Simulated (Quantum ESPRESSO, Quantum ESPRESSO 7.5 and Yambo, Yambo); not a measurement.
# WSe2 (P6_3/mmc): Bethe-Salpeter spectra with Yambo

Wanted: excitons and ε₂ of WSe2 (P6_3/mmc), with cost.

Main program and level: Quantum ESPRESSO 7.5 and Yambo 5.3.0; PBE and many-body steps on it, plane waves.

The database entry behind the starting cell differs from later determinations by our own check (a about 0.2 % long), so it need not match the best structure at ambient conditions.

### Step 1. Starting point

The structure is hexagonal, space group P6_3/mmc (No. 194). The conventional cell has a = 3.290 Å, b = 3.290 Å, c = 12.970 Å, α = 90.00°, β = 90.00°, γ = 120.00°. Nearest to W lie 6 Se at 2.53 Å. Se has 3 W at 2.53 Å nearest. Farther neighbours and most contacts between anions are not listed.

The cell and positions come from the Crystallography Open Database and are kept as given unless a step says otherwise. Spin-orbit coupling is left out unless a step names it.

### Step 2. Empty states on the mesh, 3×3×1 mesh, 159 bands

This step: Quantum ESPRESSO 7.5; DFT, PBE, plane waves, norm-conserving pseudopotentials.

The sums over transitions need many empty states on a uniform mesh; this step solves for them.

The input, pw.in:

```
&control
  calculation = 'nscf'
  prefix = 'x'
  outdir = 'o'
  pseudo_dir = 'pseudo'
/
&system
  ibrav = 0
  nat = 6
  ntyp = 2
  ecutwfc = 104.0
  nbnd = 159
  force_symmorphic = .true.
/
&electrons
  conv_thr = 1e-9
  electron_maxstep = 80
  diago_full_acc = .true.
  diago_thr_init = 5e-6
/
ATOMIC_SPECIES
  W 183.84 W.upf
  Se 78.971 Se.upf
CELL_PARAMETERS angstrom
  3.2900000000 -0.0000000000 0.0000000000
  -1.6450000000 2.8492235785 0.0000000000
  0.0000000000 0.0000000000 12.9700000000
ATOMIC_POSITIONS crystal
  W 0.3333333333 0.6666666667 0.2500000000
  W 0.6666666667 0.3333333333 0.7500000000
  Se 0.3333333333 0.6666666667 0.6210000000
  Se 0.6666666667 0.3333333333 0.1210000000
  Se 0.3333333333 0.6666666667 0.8790000000
  Se 0.6666666667 0.3333333333 0.3790000000
K_POINTS automatic
  3 3 1 0 0 0
```

The run is started by

```console
$ OMP_NUM_THREADS=1 mpirun -n 8 pw.x -nk 4 -in pw.in > pw.out
```

The log of the run:

```text
Program PWSCF v.7.5 starts

     This program is part of the open-source Quantum ESPRESSO suite
     for quantum simulation of materials; please cite
         "P. Giannozzi et al., J. Phys.:Condens. Matter 21 395502 (2009);
         "P. Giannozzi et al., J. Phys.:Condens. Matter 29 465901 (2017);
         "P. Giannozzi et al., J. Chem. Phys. 152 154105 (2020);
     in publications or presentations arising from this work. More details at

     Atomic positions and unit cell read from directory:
     o/x.save/

     Message from routine setup:
[...]
-133.7323-133.7323-133.7323-133.7323-133.6925-133.6925-133.6925-133.6925
[...]
19.7671  21.1556  23.4343  23.4343  24.1233  24.2434  24.2434  25.3350
     [... 8 further rows ...]
    49.8525  50.1906  50.4978  50.4978  51.3088  51.3088  51.9934  52.0045
    52.0045  52.3198  52.3199  53.4009  54.1208  54.1208  54.1857

     highest occupied, lowest unoccupied level (ev):    13.9730   15.3033

     XML data file, pseudopotentials, collected wavefunctions

=------------------------------------------------------------------------------=
   JOB DONE.
=------------------------------------------------------------------------------=
```

Run time: 13 s. Hardware: 8 MPI ranks of Intel Xeon 6975P-C (Granite Rapids), shared host; peak memory 1.2 GiB; 99 s of CPU time.

This step gave:

| Item | Value |
| --- | --- |
| gap | 1.330 eV |
| k of the valence top | 0, 0, 0 |
| k of the conduction bottom | 0.3333, 0.3333, 0 |
| least direct gap | 1.524 eV |
| k points computed | 3 |
| lowest point of the top converged band, above the valence top | 40.21 eV |

On this mesh the gap is 1.330 eV.

The density comes from a self-consistent run that is not shown.

### Step 3. Conversion and set-up

This step: Yambo 5.3.0; conversion and set-up on PBE, plane waves, norm-conserving pseudopotentials.

The states are converted to the many-body program's format and the q mesh is built.

The run is started by

```console
$ (cd o/x.save; p2y > p2y.log; mv SAVE ../..); yambo > setup.log
```

The log of the run:

```text
 Yambo, version 5.3.0

 [02] CORE Variables Setup
 =========================

  [02.01] Unit cells
  ==================

  Cell kind             :  HCP
  Atoms in the cell     :  W  Se
  number of W  atoms    :  2
  number of Se atoms    :   4

  List of atomic masses
  Mass of W     :  183.8400
  Mass of Se    :  78.97100

  List of atomic coordinates    : [cc]
  W1       : -0.31086E-09   3.5895       6.1274      order 1
  W2       :   3.10860   1.79475  18.38231  order 2
  Se1       : -0.31086E-09   3.5895       15.221      order 3
[...]
0.000000  0.000000  0.000000  0.000000  0.000000  0.000000  0.000000  0.000000

 [03] Transferred momenta grid and indexing
 ==========================================

 IBZ Q-points                                      :  3
 BZ  Q-points                                      :   9

 K/Q-points units:
 rlu = crystal or reduced units; cc = cartesian coordinates; iku = interal k-units

 Q [1]          [rlu]:  0.000000  0.000000  0.000000
 Q [2]          [rlu]: -0.24284E-17  0.33333       0.0000
 Q [3]          [rlu]:  0.333333  0.333333  0.000000

  [03.01] X indexes
  =================

   [03.01.01] Sigma indexes
   ========================

 [06] Game Over & Game summary
```

### Step 4. Screening and self-energy, 3×3×1 mesh, 159 bands, screening to 95.2 eV

G0W0 replaces the xc potential by the self-energy, built once from these orbitals. Only a window of levels is corrected, while the sums run over the empty bands that the input names.

This step: G0W0 on PBE, plane waves, norm-conserving pseudopotentials.

The input, gw1.in:

```
HF_and_locXC
gw0
dyson
ppa
em1d
rim_cut
RandQpts= 1000000
RandGvec= 1 RL
EXXRLvcs= 104 Ry
VXCRLvcs= 416 Ry
Chimod= "HARTREE"
% BndsRnXp
 1 | 159 |
%
NGsBlkXp= 7 Ry
% LongDrXp
 1 | 1 | 1 |
%
% GbndRnge
 1 | 159 |
%
DysSolver= "n"
ExtendOut
PPAPntXp= 27.21138 eV
% QPkrange
 1 | 1 | 61 | 64 |
 3 | 3 | 61 | 64 |
%
```

The run is started by

```console
$ OMP_NUM_THREADS=2 mpirun -n 4 yambo -F gw1.in -J gw1 -C gw1 > gw1.log
```

The log of the run:

```text
 Yambo, version 5.3.0

 [02] CORE Variables Setup
 =========================

  [... cell, symmetries and grids as in the set-up ...]

  [02.05] Energies & Occupations
  ==============================

  [X] === General ===
  [X] Electronic Temperature                        :  0.000000  0.000000 [eV K]
  [X] Bosonic    Temperature                        :  0.000000  0.000000 [eV K]
  [X] Finite Temperature mode                       : no
  [X] El. density                                   :  0.10199E+25 [cm-3]
[...]
QP @ state[ 1 ] b range                          :   61   64
   QP @ state[ 2 ] K range                          :  3  3
   QP @ state[ 2 ] b range                          :   61   64
   GF energies kind                                 : Perdew, Burke & Ernzerhof(X)+Perdew, Burke & Ernzerhof(C)
   GF WF`s kind                                     : Perdew, Burke & Ernzerhof(X)+Perdew, Burke & Ernzerhof(C)
   Xs energies kind                                 : Perdew, Burke & Ernzerhof(X)+Perdew, Burke & Ernzerhof(C)
   Xs WF`s kind                                     : Perdew, Burke & Ernzerhof(X)+Perdew, Burke & Ernzerhof(C)

 [11] Game Over & Game summary
```

This step gave:

```yaml
g0w0_gap_on_the_points_computed: 1.887 eV
starting_gap_on_the_mesh: 1.330 eV
k_of_the_valence_top: 0, 0, 0
k_of_the_conduction_bottom: 0.3333, 0.3333, 0
least_direct_g0w0_gap_on_the_computed_points: 2.136 eV
```

The gap on the mesh goes from 1.33 eV to 1.89 eV, a correction of +0.56 eV.

The gap opens by 0.557 eV; the next steps shift the empty bands rigidly by 0.612 eV, the correction at the start's least direct gap. The exciton steps add spin-orbit coupling, which this shift does not hold.

### Step 5. Empty states on the mesh, 3×3×1 mesh, 180 bands

This step: Quantum ESPRESSO 7.5; DFT, PBE with spin-orbit coupling, plane waves, norm-conserving pseudopotentials.

Edit pw.in of step 2 so:

```diff
@@ -11,4 +11,6 @@
   ecutwfc = 104.0
-  nbnd = 159
+  nbnd = 180
   force_symmorphic = .true.
+  noncolin = .true.
+  lspinorb = .true.
 /
```

The run is started by

```console
$ OMP_NUM_THREADS=1 mpirun -n 8 pw.x -nk 4 -in pw.in > pw.out
```

The log of the run:

```text
[banner, memory and clock lines left out]
Program PWSCF v.7.5 starts

     Atomic positions and unit cell read from directory:
     o/x.save/

     Message from routine setup:
     using ibrav=0 with symmetry is DISCOURAGED, use correct ibrav instead

     Message from routine divide_et_impera:
     suboptimal parallelization: some nodes have no k-points

     bravais-lattice index     =            0
     lattice parameter (alat)  =       6.2172  a.u.
     unit-cell volume          =     820.4630 (a.u.)^3
     number of atoms/cell      =            6
[...]
29.2357  29.2358  29.3137  29.3138

          k = 0.3333 0.5774 0.0000 ( 14730 PWs)   bands (ev):

[...]
-131.7626-131.7626-131.7626-131.7626-131.7625-131.7625-131.7625-131.7625
  -131.7369-131.7369-131.7369-131.7369-131.7368-131.7368-131.7368-131.7368
[...]
-33.4953 -33.4953 -33.4946 -33.4946 -31.5744 -31.5744 -31.5635 -31.5635
     [... 11 further rows ...]
    26.9916  26.9916  27.1446  27.1446  27.6943  27.6943  28.4139  28.4139
    29.9415  29.9416  29.9869  29.9877

     highest occupied, lowest unoccupied level (ev):    14.0434   15.2479

     XML data file, pseudopotentials, collected wavefunctions
```

The job ended after 32 s (8 MPI ranks; peak memory 2.1 GiB).

Numbers from this step:

- gap: 1.205 eV
- k of the valence top: 0, 0, 0
- k of the conduction bottom: 0.3333, 0.3333, 0
- least direct gap: 1.312 eV
- k points computed: 3
- lowest point of the top converged band, above the valence top: 15.27 eV

On this mesh the gap is 1.205 eV.

The density comes from a self-consistent run that is not shown, made with spin-orbit coupling and fully relativistic files.

### Step 6. Conversion and set-up

This step: Yambo 5.3.0; conversion and set-up on PBE with spin-orbit coupling, plane waves, norm-conserving pseudopotentials.

The run is started by

```console
$ (cd o/x.save; p2y > p2y.log; mv SAVE ../..); yambo > setup.log
```

The log of the run:

```text
 Yambo, version 5.3.0

 [02] CORE Variables Setup
 =========================

  [02.01] Unit cells
  ==================

  Cell kind             :  HCP
  Atoms in the cell     :  W  Se
  number of W  atoms    :  2
  number of Se atoms    :   4

  List of atomic masses
  Mass of W     :  183.8400
  Mass of Se    :  78.97100

  List of atomic coordinates    : [cc]
  W1       : -0.31086E-09   3.5895       6.1274      order 1
  W2       :   3.10860   1.79475  18.38231  order 2
  Se1       : -0.31086E-09   3.5895       15.221      order 3
[...]
0.000000  0.000000  0.000000  0.000000

 [03] Transferred momenta grid and indexing
 ==========================================

 IBZ Q-points                                      :  3
 BZ  Q-points                                      :   9

 K/Q-points units:
 rlu = crystal or reduced units; cc = cartesian coordinates; iku = interal k-units

 Q [1]          [rlu]:  0.000000  0.000000  0.000000
 Q [2]          [rlu]: -0.24284E-17  0.33333       0.0000
 Q [3]          [rlu]:  0.333333  0.333333  0.000000

  [03.01] X indexes
  =================

   [03.01.01] Sigma indexes
   ========================

 [06] Game Over & Game summary
```

(Continued in part 2 of 3.)

[Paths, hosts, dates, memory and timing lines, banners, echoed tables and standing remarks are left out of the program output.]

[Logs are printed without paths, hosts, clocks, repeated set-up lines and the standing remarks that a program may print on its own settings, such as how far it seeks lower states.]

[Runs of the session that timed out or met a known fault of the program may be left out.]

[Hosts, paths, dates, database ids (printed as entryN), source tags and the programs' standing remarks are cut or masked in the printed files.]
